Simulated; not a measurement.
# The complex V_O-C_P in YPO4 (I4_1/amd) at charge −1

How does the lattice of YPO4 (I4_1/amd) respond to V_O-C_P at charge −1, and which states lie at the filling edge? The model is a cell of 48 host atoms with 1 site emptied and C put on another atom's site.

Method: plane-wave PAW DFT, PBEsol; relaxation and single points of a defect supercell at fixed charge in a uniform background.

## (1) Starting point

The cell holds 47 atoms: 8 Y, 7 P, 1 C and 31 O. Its edges and angles: a = 9.138 Å, b = 9.138 Å, c = 9.746 Å, α = 57.8°, β = 57.8°, γ = 64.5°. It derives from YPO4 (space group I4_1/amd). Nearest the centre at fractional (0.792, 0.379, 0.208): C12 at 0.77 Å, O27 at 1.88 Å, O36 at 1.98 Å, O43 at 1.98 Å, Y7 at 2.59 Å, Y3 at 3.02 Å, O20 at 3.05 Å, O30 at 3.05 Å. The cell carries charge −1.

Structure file:

```xyz
47
Lattice="0.0000 6.8917 6.0014 6.8917 0.0000 6.0014 6.8917 6.8917 0.0000" Properties=species:S:1:pos:R:3 pbc="T T T"
Y     0.0000    0.0000    0.0000
Y     3.4458    3.4458    3.0007
Y     6.8917    6.8917    6.0014
Y    10.3375   10.3375    9.0021
Y    10.3375    6.8917    4.5010
Y     6.8917    3.4458    7.5017
Y     3.4458    6.8917    4.5010
Y     6.8917   10.3375    7.5017
P     6.8917    3.4458    4.5010
P    10.3375    6.8917    7.5017
P     6.8917   10.3375    4.5010
C     3.4458    6.8917    7.5017
P     3.4458    3.4458    0.0000
P     6.8917    6.8917    3.0007
P     3.4458    3.4458    6.0014
P     6.8917    6.8917    9.0021
O     6.8917    5.6828    2.0330
O    10.3375    9.1286    5.0337
O     6.8917    5.6828    8.0343
O     3.4458    9.1286    5.0337
O    11.5464    6.8917    6.5340
O     1.2089    3.4458    3.5333
O     8.1006   10.3375    9.5347
O     5.6828    3.4458    3.5333
O     9.1286    6.8917    6.5340
O    12.5744   10.3375    9.5347
O     2.2369    6.8917    6.5340
O    10.3375    4.6547    5.0337
O     6.8917    8.1006    2.0330
O     3.4458    4.6547    5.0337
O     6.8917    8.1006    8.0343
O     9.1286    3.4458    6.9691
O     5.6828    6.8917    3.9684
O     9.1286   10.3375    6.9691
O     5.6828    6.8917    9.9698
O     3.4458    1.2089    2.4680
O     6.8917    4.6547    5.4687
O    10.3375    8.1006    8.4694
O     6.8917   11.5464    5.4687
O     6.8917    2.2369    5.4687
O     3.4458    5.6828    2.4680
O     6.8917    9.1286    5.4687
O    10.3375   12.5744    8.4694
O     8.1006    6.8917    3.9684
O     4.6547    3.4458    6.9691
O     8.1006    6.8917    9.9698
O     4.6547   10.3375    6.9691
```

Screening for the image-charge correction: ε∞ = (3.21, 3.21, 3.63), ε0 = (8.66, 8.66, 9.87), computed on the host (DFPT, PBEsol).

The cell's shortest repeat is 9.1 Å.

Spin is on, and the cell's moment is fixed at 2 μB.

## (2) Relaxation, PBEsol

Random displacements of about 0.05 Å break the site symmetry at the start, so that the relaxation can reach a distorted minimum if there is one. Forces are taken at the zone centre alone. The cell holds 1 electron more than the neutral one, with a uniform background that keeps it neutral on the whole. The moment is locked at 2 μB to get this spin state; other moments, where tried, are runs of their own.

The input, qm1_M2.relax/input.yaml:

```yaml
crystal:
  lattice:
    - [0.0, 6.89167327, 6.00136869]
    - [6.89167327, 0.0, 6.00136869]
    - [6.89167327, 6.89167327, 0.0]
  atoms:
    - { symbol: "Y", position: [0.0, 0.0, 0.0] }
    - { symbol: "Y", position: [0.25, 0.25, 0.25] }
    - { symbol: "Y", position: [0.5, 0.5, 0.5] }
    - { symbol: "Y", position: [0.75, 0.75, 0.75] }
    - { symbol: "Y", position: [0.125, 0.625, 0.875] }
    - { symbol: "Y", position: [0.375, 0.875, 0.125] }
    - { symbol: "Y", position: [0.625, 0.125, 0.375] }
    - { symbol: "Y", position: [0.875, 0.375, 0.625] }
    - { symbol: P, position: [0.125, 0.625, 0.375] }
    - { symbol: P, position: [0.375, 0.875, 0.625] }
    - { symbol: P, position: [0.625, 0.125, 0.875] }
    - { symbol: P, position: [0.875, 0.375, 0.125] }
    - { symbol: P, position: [0.0, 0.0, 0.5] }
    - { symbol: P, position: [0.25, 0.25, 0.75] }
    - { symbol: P, position: [0.5, 0.5, 0.0] }
    - { symbol: P, position: [0.75, 0.75, 0.25] }
    - { symbol: O, position: [0.0816684, 0.25708385, 0.74291615] }
    - { symbol: O, position: [0.3316684, 0.50708385, 0.99291615] }
    - { symbol: O, position: [0.5816684, 0.75708385, 0.24291615] }
    - { symbol: O, position: [0.8316684, 0.00708385, 0.49291615] }
    - { symbol: O, position: [0.2066684, 0.88208385, 0.7933316] }
    - { symbol: O, position: [0.4566684, 0.13208385, 0.0433316] }
    - { symbol: O, position: [0.7066684, 0.38208385, 0.2933316] }
    - { symbol: O, position: [0.9566684, 0.63208385, 0.5433316] }
    - { symbol: O, position: [0.13208385, 0.4566684, 0.36791615] }
    - { symbol: O, position: [0.38208385, 0.7066684, 0.61791615] }
    - { symbol: O, position: [0.63208385, 0.9566684, 0.86791615] }
    - { symbol: O, position: [0.88208385, 0.2066684, 0.11791615] }
    - { symbol: O, position: [0.00708385, 0.8316684, 0.6683316] }
    - { symbol: O, position: [0.25708385, 0.0816684, 0.9183316] }
    - { symbol: O, position: [0.50708385, 0.3316684, 0.1683316] }
    - { symbol: O, position: [0.75708385, 0.5816684, 0.4183316] }
    - { symbol: O, position: [0.1683316, 0.99291615, 0.3316684] }
    - { symbol: O, position: [0.4183316, 0.24291615, 0.5816684] }
    - { symbol: O, position: [0.6683316, 0.49291615, 0.8316684] }
    - { symbol: O, position: [0.9183316, 0.74291615, 0.0816684] }
    - { symbol: O, position: [0.0433316, 0.36791615, 0.13208385] }
    - { symbol: O, position: [0.2933316, 0.61791615, 0.38208385] }
    - { symbol: O, position: [0.5433316, 0.86791615, 0.63208385] }
    - { symbol: O, position: [0.7933316, 0.11791615, 0.88208385] }
    - { symbol: O, position: [0.11791615, 0.7933316, 0.2066684] }
    - { symbol: O, position: [0.36791615, 0.0433316, 0.4566684] }
    - { symbol: O, position: [0.61791615, 0.2933316, 0.7066684] }
    - { symbol: O, position: [0.86791615, 0.5433316, 0.9566684] }
    - { symbol: O, position: [0.24291615, 0.4183316, 0.75708385] }
    - { symbol: O, position: [0.49291615, 0.6683316, 0.00708385] }
    - { symbol: O, position: [0.74291615, 0.9183316, 0.25708385] }
    - { symbol: O, position: [0.99291615, 0.1683316, 0.50708385] }
  supercell: [1, 1, 1]
  defects: [{ vacancy: 22 }, { substitution: { at: 11, symbol: C } }]
total_charge: -1
basis:
  ecutwfc: 420
  xc_grid: 2
hamiltonian:
  xc: pbesol
kpoints:
  mp_grid: { grid: [1, 1, 1] }
magnetization:
  spin_polarized: true
  initial_magnetization: 2
  spin_locking: { lock_magnetization: hard }
scf:
  occupations: { method: fixed }
  max_iter: 60
output:
  forces: true
  charged_corrections:
    epsilon: [3.21, 3.21, 3.63]
    static_epsilon: [8.66, 8.66, 9.87]
    defect_position: [0.791602, 0.378926, 0.208398]
relax:
  f_tol: 0.02
  max_steps: 80
  random_displacement: { amplitude: 0.05, seed: 9404 }
checkpoint:
  write: "../qm1_M2.relax.run"
  compress: false
  write_wavefunctions: true
  write_every: 100000
```

Run with:

```
dft run input.yaml --threads 2 --pin off --max-ram 3768MiB --backend cpu --events-out ev --progress --plain --runs-dir out
```

Numbers of over 12 decimals in the logs are rounded to 6 here.

Output:

```text
[... repeated set-up lines and file paths are left out, and long positions are rounded to six places ...]
Engine: dft, aarch64-unknown-linux-gnu
Pseudopotentials: kind: paw
Pseudopotential: Y, paw, valence charge 11, recommended cutoff 420 eV (normal), Y.paw
Pseudopotential: P, paw, valence charge 5, recommended cutoff 420 eV (normal), P.paw
Pseudopotential: C, paw, valence charge 4, recommended cutoff 420 eV (normal), C.paw
Pseudopotential: O, paw, valence charge 6, recommended cutoff 420 eV (normal), O.paw
Functional definition: PBEsol
  exchange = pbesol_x
  correlation = pbesol_c
Crystal: 47 atoms, lattice volume = 570.072 Å³
Basis set: ecut = 420 eV, 11153 PW (Γ), exchange–correlation on 128×128×144 points (8 copies of the dense FFT grid, shifted against one another)
Bands: 205, of which v1, the nominal top of the filled ones, is band 157 counted from 1 (156 counted from 0)
Symmetry: 1 space group operations
k-points: 1
Non-local potential: Y, projectors of the file, l = 0: 3, l = 1: 2, l = 2: 2, l = 3: 1
Non-local potential: P, projectors of the file, l = 0: 2, l = 1: 2, l = 2: 2
Non-local potential: C, projectors of the file, l = 0: 2, l = 1: 2, l = 2: 1
Non-local potential: O, projectors of the file, l = 0: 2, l = 1: 2, l = 2: 1
PAW form: soft (Blöchl's): semilocal exchange-correlation on the pseudo side does not see the compensation charge
PAW frozen core: Y, regenerated for the run's functional, and the local potential with it (the file was generated under x = pbe(κ = 0.804, μ = 0.219515), c = pbe(β = 0.066725))
PAW frozen core: P, regenerated for the run's functional, and the local potential with it (the file was generated under x = pbe(κ = 0.804, μ = 0.219515), c = pbe(β = 0.066725))
PAW frozen core: C, regenerated for the run's functional, and the local potential with it (the file was generated under x = pbe(κ = 0.804, μ = 0.219515), c = pbe(β = 0.066725))
PAW frozen core: O, regenerated for the run's functional, and the local potential with it (the file was generated under x = pbe(κ = 0.804, μ = 0.219515), c = pbe(β = 0.066725))
PAW one-centre angular grid: Y, 590 points (default); XC on 64 Gauss nodes
PAW one-centre angular grid: P, 110 points (default); XC on 64 Gauss nodes
PAW one-centre angular grid: C, 110 points (default); XC on 64 Gauss nodes
PAW one-centre angular grid: O, 110 points (default); XC on 64 Gauss nodes
Initial density: superposition of atomic densities (chi_scale 0.1, normalization cell, long waves kept (reshape's long-wave potential 0.07 eV rms))
Starting moments: Σ|m| = 2 μB on 47 of 47 sites
Initial wavefunctions: pseudopotential atomic-orbital guess
Functional: x = pbesol(κ = 0.804, μ = 0.123457), c = pbesol(β = 0.046)
SCF iter   1: F=—  HF=-53238.351243 eV  |F-HF|=—  |Δ(HF+E_count)|=         —  Δρ=4.25e-2 (↑4.12e-2 ↓4.25e-2)  dr2=6.43e1  dr2_m=2.96e-1  M=2.000 μB ∫|m|=2.040 μB  β_m=0.30  ethr=3.10e-3  ⟨swp⟩=6.0  Hψ=1258  notcnv=0  defer=82
preconditioner: auto → Resta (q_TF=auto, 2.470 Å⁻¹)  ε∞=4.4  [insulator: Δε(μ)=0.149 eV  Ē_g=13.247 eV  n_scr=152 (ndim 8)  ℏωp=24.4 eV  f_vac=0.000  ε∞_Penn≈4.4]
spin=Collinear: Resta preconditioning applied to the charge; magnetization (m = ρ↑ − ρ↓) channel mixes plain (no charge-response kernel on spin).
SCF iter   2: F=—  HF=-53227.156606 eV  |F-HF|=—  |Δ(HF+E_count)|=    1.12e1  Δρ=2.74e-2 (↑2.73e-2 ↓2.74e-2)  dr2=2.41e1  dr2_m=3.01e-1  M=2.000 μB ∫|m|=2.044 μB  β_m=0.50  ethr=3.10e-3  ⟨swp⟩=3.0  Hψ=636  notcnv=0  defer=86
SCF iter   3: F=—  HF=-53220.993994 eV  |F-HF|=—  |Δ(HF+E_count)|=    6.16e0  Δρ=9.12e-3 (↑9.12e-3 ↓8.93e-3)  dr2=2.04e0  dr2_m=3.40e-2  M=2.000 μB ∫|m|=2.054 μB  β_m=0.55  ethr=3.10e-3  ⟨swp⟩=4.0  Hψ=746  notcnv=0  defer=89
SCF iter   4: F=—  HF=-53220.653910 eV  |F-HF|=—  |Δ(HF+E_count)|=   3.40e-1  Δρ=3.76e-3 (↑3.76e-3 ↓3.25e-3)  dr2=2.77e-1  dr2_m=7.83e-3  M=2.000 μB ∫|m|=2.065 μB  β_m=0.77  ethr=6.50e-4  ⟨swp⟩=4.5  Hψ=542  notcnv=0  defer=90
SCF iter   5: F=—  HF=-53220.664899 eV  |F-HF|=—  |Δ(HF+E_count)|=   1.10e-2  Δρ=1.22e-3 (↑1.22e-3 ↓1.11e-3)  dr2=2.95e-2  dr2_m=2.66e-4  M=2.000 μB ∫|m|=2.067 μB  β_m=0.76  ethr=8.82e-5  ⟨swp⟩=3.5  Hψ=782  notcnv=0  defer=92
SCF iter   6: F=—  HF=-53220.669209 eV  |F-HF|=—  |Δ(HF+E_count)|=   4.31e-3  Δρ=5.48e-4 (↑5.23e-4 ↓5.48e-4)  dr2=5.58e-3  dr2_m=2.32e-5  M=2.000 μB ∫|m|=2.068 μB  β_m=0.77  ethr=9.41e-6  ⟨swp⟩=4.0  Hψ=576  notcnv=0  defer=92
SCF iter   7: F=—  HF=-53220.671557 eV  |F-HF|=—  |Δ(HF+E_count)|=   2.35e-3  Δρ=2.76e-4 (↑2.57e-4 ↓2.76e-4)  dr2=1.34e-3  dr2_m=1.06e-5  M=2.000 μB ∫|m|=2.067 μB  β_m=0.73  ethr=1.78e-6  ⟨swp⟩=3.0  Hψ=631  notcnv=0  defer=92
SCF iter   8: F=—  HF=-53220.671740 eV  |F-HF|=—  |Δ(HF+E_count)|=   1.83e-4  Δρ=9.54e-5 (↑9.15e-5 ↓9.54e-5)  dr2=1.75e-4  dr2_m=1.52e-6  M=2.000 μB ∫|m|=2.067 μB  β_m=0.69  ethr=4.27e-7  ⟨swp⟩=2.5  Hψ=536  notcnv=0  defer=92
SCF iter   9: F=—  HF=-53220.671773 eV  |F-HF|=—  |Δ(HF+E_count)|=   3.32e-5  Δρ=3.23e-5 (↑3.23e-5 ↓3.23e-5)  dr2=2.09e-5  dr2_m=3.74e-7  M=2.000 μB ∫|m|=2.067 μB  β_m=0.71  ethr=5.58e-8  ⟨swp⟩=3.0  Hψ=537  notcnv=0  defer=92
SCF iter  10: F=-53220.671782 eV  HF=-53220.671783 eV  |F-HF|=8.20e-7  |Δ(HF+E_count)|=   9.98e-6  Δρ=1.68e-5 (↑1.68e-5 ↓1.67e-5)  dr2=5.39e-6  dr2_m=7.69e-8  M=2.000 μB ∫|m|=2.067 μB  ethr=3.18e-9  ⟨swp⟩=5.5  Hψ=1224  notcnv=0
SCF 1 converged in 10 iterations: F = -53220.671782 eV  dr2 = 5.39e-6
  greatest PAW one-centre occupation: 0.993 electrons in one spin orbital (limit 2), on the Y atom at site 2 (counted from 0), in its partial waves of l = 0
relax step   1: F+E_penalty+E_count = -53220.67178207 eV  Δ(F+E_penalty+E_count) = +0.000e0 eV  max|allowed force component| = 4.140e0 eV/Å  Δτ_max = 0.0000 Å  (10 SCF iters, dr2 threshold 1.00e-5 eV, accepted)
[... the SCF cycles and remarks between the steps are left out from here to the last step ...]
relax step   2: F+E_penalty+E_count = -53222.73118702 eV  Δ(F+E_penalty+E_count) = -2.059e0 eV  max|allowed force component| = 2.815e0 eV/Å  Δτ_max = 0.1943 Å  (7 SCF iters, dr2 threshold 1.00e-4 eV, accepted)
relax step   3: F+E_penalty+E_count = -53223.86382321 eV  Δ(F+E_penalty+E_count) = -1.133e0 eV  max|allowed force component| = 1.468e0 eV/Å  Δτ_max = 0.2000 Å  (6 SCF iters, dr2 threshold 1.00e-4 eV, accepted)
relax step   4: F+E_penalty+E_count = -53224.00444148 eV  Δ(F+E_penalty+E_count) = -1.406e-1 eV  max|allowed force component| = 3.595e-1 eV/Å  Δτ_max = 0.1509 Å  (6 SCF iters, dr2 threshold 1.00e-4 eV, accepted)
relax step   5: F+E_penalty+E_count = -53223.98879548 eV  Δ(F+E_penalty+E_count) = +1.565e-2 eV  max|allowed force component| = 2.360e-1 eV/Å  Δτ_max = 0.0554 Å  (6 SCF iters, dr2 threshold 8.08e-6 eV, rejected (line search))
relax step   6: F+E_penalty+E_count = -53224.02615807 eV  Δ(F+E_penalty+E_count) = -2.172e-2 eV  max|allowed force component| = 9.214e-2 eV/Å  Δτ_max = 0.0277 Å  (8 SCF iters, accepted)
relax step   7: F+E_penalty+E_count = -53224.02706005 eV  Δ(F+E_penalty+E_count) = -9.020e-4 eV  max|allowed force component| = 2.097e-2 eV/Å  Δτ_max = 0.0072 Å  (5 SCF iters, dr2 threshold 5.31e-7 eV, accepted)
SCF iter   1: F=—  HF=-53224.025955 eV  |F-HF|=—  |Δ(HF+E_count)|=         —  Δρ=1.24e-4 (↑1.24e-4 ↓1.15e-4)  dr2=1.00e-4  dr2_m=1.16e-5  M=2.000 μB ∫|m|=2.065 μB  β_m=0.30  ethr=3.74e-7  ⟨swp⟩=5.0  Hψ=895  notcnv=0  defer=92
SCF iter   2: F=—  HF=-53224.025932 eV  |F-HF|=—  |Δ(HF+E_count)|=   2.28e-5  Δρ=8.73e-5 (↑8.73e-5 ↓7.93e-5)  dr2=4.31e-5  dr2_m=6.67e-6  M=2.000 μB ∫|m|=2.065 μB  β_m=0.58  ethr=3.20e-8  ⟨swp⟩=2.0  Hψ=609  notcnv=0  defer=91
SCF iter   3: F=—  HF=-53224.027150 eV  |F-HF|=—  |Δ(HF+E_count)|=   1.22e-3  Δρ=2.04e-5 (↑2.04e-5 ↓1.86e-5)  dr2=3.95e-6  dr2_m=3.28e-7  M=2.000 μB ∫|m|=2.065 μB  β_m=0.56  ethr=1.37e-8  ⟨swp⟩=2.5  Hψ=620  notcnv=0  defer=89
SCF iter   4: F=—  HF=-53224.027149 eV  |F-HF|=—  |Δ(HF+E_count)|=   2.04e-7  Δρ=4.48e-6 (↑4.28e-6 ↓4.48e-6)  dr2=2.13e-7  dr2_m=2.59e-8  M=2.000 μB ∫|m|=2.065 μB  β_m=0.72  ethr=1.26e-9  ⟨swp⟩=3.0  Hψ=605  notcnv=0  defer=85
SCF iter   5: F=-53224.027149 eV  HF=-53224.027149 eV  |F-HF|=8.34e-9  |Δ(HF+E_count)|=   5.99e-8  Δρ=1.41e-6 (↑1.41e-6 ↓1.18e-6)  dr2=2.97e-8  dr2_m=8.48e-10  M=2.000 μB ∫|m|=2.065 μB  ethr=3.18e-11  ⟨swp⟩=5.0  Hψ=1220  notcnv=0
SCF 8 converged in 5 iterations: F = -53224.027149 eV  dr2 = 2.97e-8
relax step   8: F+E_penalty+E_count = -53224.02714941 eV  Δ(F+E_penalty+E_count) = -8.936e-5 eV  max|allowed force component| = 6.507e-3 eV/Å  Δτ_max = 0.0024 Å  (5 SCF iters, accepted)
NSCF: frozen V_eff on 1 k-points
the band table was solved once a step of the walk had ended and its energy, with any forces and stress, was formed, with the checks that follow a solve (2101 applications of the Hamiltonian). They found nothing against the state; [...]
SCF converged after 5 iterations
Magnetization: 2.0000 μB (158.0000 up, 156.0000 down)
Absolute magnetization: 2.0695 μB (∫|ρ↑−ρ↓|, with the PAW one-centre terms)
Spin contamination: 0.0030 ħ² per cell (⟨S²⟩ above its minimum at these occupations)
Per-site moments (μB) at R_I (Å): [(0.014557, 0.949041), (0.027514, 0.939178), (0.101224, 0.945498), [... 44 left out ...]
Free energy (F): -53224.027149 eV
Harris-Foulkes:  -53224.027149 eV  (|F-HF|=8.34e-9)
Internal energy: -53224.027149 eV  (E = F + TS)
E sigma→0 (E₀):  -53224.027149 eV
Fermi energy:    11.489874 (↑ 11.541669, ↓ 6.676221) eV
--- Per-component energies (eV) ---
  E_band       = -1270.377131
  E_kinetic    = 8589.033634
  E_local      = -17185.720007  (includes V_loc(G=0)·N_el)
  E_nonlocal   = 2149.940613
  E_hartree    = 5911.020022
  E_xc         = -4150.208546
  E_vxc        = -5024.234718  (∫ρ·V_xc dr)
  E_paw        = -30898.685640  (= ΣΔE_a)
  E_vpaw       = -1621.510784  (= ΣTr[D̂ρ^β])
  E_aug_tail   = 0.077938  (compensation charges beyond the density's cutoff)
  E_ewald      = -17642.113044
  E_core_change = 2.627880  (= ΣΔE_core)
  E_smearing   = -0.000000  (= −TS)
  E_closure    = 0.000000  (closes the sum)
  E_deformation_potential = -16.035314  (in the stress; not in F)
  Σ components = -53224.027149   (vs F -53224.027149, Δ=0.00e0)
--- Forces (eV/Å), atoms counted from 1 ---
  atom   1  Y     -0.00135736    -0.00009320    -0.00093481
  atom   2  Y     -0.00000674     0.00078721     0.00201256
  atom   3  Y     -0.00098803     0.00006674    -0.00112637
  [... 3 atoms left out ...]
  atom   7  Y      0.00291700    -0.00016855     0.00088011
  [... 4 atoms left out ...]
  atom  12  C      0.00650801     0.00004062     0.00436183
  [... 6 atoms left out ...]
  atom  19  O      0.00003524     0.00045871     0.00040367
  atom  20  O     -0.00036029    -0.00092022    -0.00081610
  [... 6 atoms left out ...]
  atom  27  O     -0.00054129    -0.00012683    -0.00225395
  [... 2 atoms left out ...]
  atom  30  O     -0.00049523     0.00033562    -0.00091885
  atom  31  O     -0.00007039    -0.00037012     0.00027479
  [... 4 atoms left out ...]
  atom  36  O     -0.00102498     0.00256357     0.00001065
  [... 6 atoms left out ...]
  atom  43  O     -0.00094144    -0.00211782    -0.00013579
  [... 4 atoms left out ...]
  max |Σ_I F_I| component: 2.39e-5 eV/Å
--- Charged-cell corrections in eV (Makov–Payne, q = -1.000 e, ε = [8.660, 8.660, 9.870]) ---
  F (periodic)     = -53224.027149  (uncorrected; the corrections below are reported, never added to it)
  E_corr1          = +0.277225  (monopole, q²α_M/2ε̄L, of the cell on which ε is isotropic)
  F Makov-Payne    = -53223.749924  (F + E_corr1; no measured alignment; for a localised charge, not one spread in a band: unchecked)
  no potential alignment in this run, which stands beside a crystal: run the host's input off dft write-host-input, and read the two finished runs by dft place-levels (neither reads a slab, a wire or a sheet, whose cell leaves a vacuum)
--- Band table (eV) ---
  k-point 0 ↑: bands = ["-33.4778", "-33.4767", "-33.3700", "-33.2399", [... 197 left out ...] "15.8591", "15.9964", "16.0067", "16.0721"]
  k-point 0 ↓: bands = ["-33.4757", "-33.4748", "-33.3541", "-33.2089", [... 197 left out ...] "15.9151", "16.0237", "16.0679", "16.0961"]
--- Relaxed structure (8 steps of the walk, 7 accepted, 0 SCFs on fresh bases) ---
  F+E_penalty+E_count = -53224.02714941 eV   max|allowed force component| = 6.507e-3 eV/Å
  atoms:
    - { symbol: Y, position: [-0.005173, 0.008299, 0.004972] }
    - { symbol: Y, position: [0.241621, 0.254454, 0.244009] }
    - { symbol: Y, position: [0.494760, 0.499237, 0.505035] }
    [... 3 atoms left out ...]
    - { symbol: Y, position: [0.626919, 0.136577, 0.372882] }
    [... 4 atoms left out ...]
    - { symbol: C, position: [0.913022, 0.374094, 0.086769] }
    [... 6 atoms left out ...]
    - { symbol: O, position: [0.581182, 0.755440, 0.243663] }
    - { symbol: O, position: [0.829998, 0.006628, 0.496020] }
    [... 6 atoms left out ...]
    - { symbol: O, position: [0.880303, 0.223759, 0.119497] }
    [... 2 atoms left out ...]
    - { symbol: O, position: [0.503784, 0.332849, 0.169800] }
    - { symbol: O, position: [0.756136, 0.580490, 0.418616] }
    [... 4 atoms left out ...]
    - { symbol: O, position: [0.052679, 0.361058, 0.111499] }
    [... 6 atoms left out ...]
    - { symbol: O, position: [0.888299, 0.525440, 0.947105] }
    [... 4 atoms left out ...]
```

The job ended after 80 s (2 threads of Arm Neoverse V2, shared host; peak memory 1.1 GiB; 2.6 min of CPU time).

Step by step:

| step | energy less that of the first step (eV) | largest force component (eV/Å) |
| --- | --- | --- |
| 1 | 0.0000 | 4.1404 |
| 2 | -2.0594 | 2.8147 |
| 3 | -3.1920 | 1.4682 |
| 4 | -3.3327 | 0.3595 |
| 5 | -3.3170 | 0.2361 |
| 6 | -3.3544 | 0.0921 |
| 7 | -3.3553 | 0.0210 |
| 8 | -3.3554 | 0.0065 |

Relaxation step 5 was tried and not accepted.

The atoms that moved most (Å, from the sites as typed, ahead of the random displacement, the mean shift of all atoms taken out):

| atom | dx | dy | dz | length |
| --- | --- | --- | --- | --- |
| C12 | -0.274 | 0.000 | 0.216 | 0.349 |
| O43 | -0.194 | 0.076 | 0.008 | 0.208 |
| O36 | -0.194 | -0.076 | 0.008 | 0.208 |
| O27 | 0.124 | 0.000 | 0.085 | 0.150 |
| Y2 | -0.015 | -0.098 | -0.030 | 0.103 |
| Y4 | -0.015 | 0.098 | -0.030 | 0.103 |
| Y7 | 0.061 | 0.000 | 0.074 | 0.096 |
| Y1 | 0.087 | 0.000 | 0.012 | 0.088 |

The largest force component ends at 0.0065 eV/Å, within the tolerance of 0.02 eV/Å. The energy fell by 3.36 eV, counted from the randomly displaced start.

Neighbours of the ideal centre at the end:

| atom | distance (Å) |
| --- | --- |
| C12 | 1.118 |
| O27 | 1.729 |
| O36 | 2.009 |
| O43 | 2.011 |
| Y7 | 2.501 |
| Y3 | 3.063 |
| O20 | 3.067 |
| O30 | 3.069 |

(Continued in part 2 of 3.)

[Logs are printed without paths, hosts, clocks, repeated set-up lines and the standing remarks that a program may print on its own settings, such as how far it seeks lower states.]

[Hosts, paths, dates, database ids (printed as entryN), source tags and the programs' standing remarks are cut or masked in the printed files.]

[A defect's name tells the site on which it was built; relaxed atoms can leave that site.]

[For some hosts the program warned that the k-mesh of the response run may be too coarse for force constants and the static dielectric constant; such warnings are not shown here.]
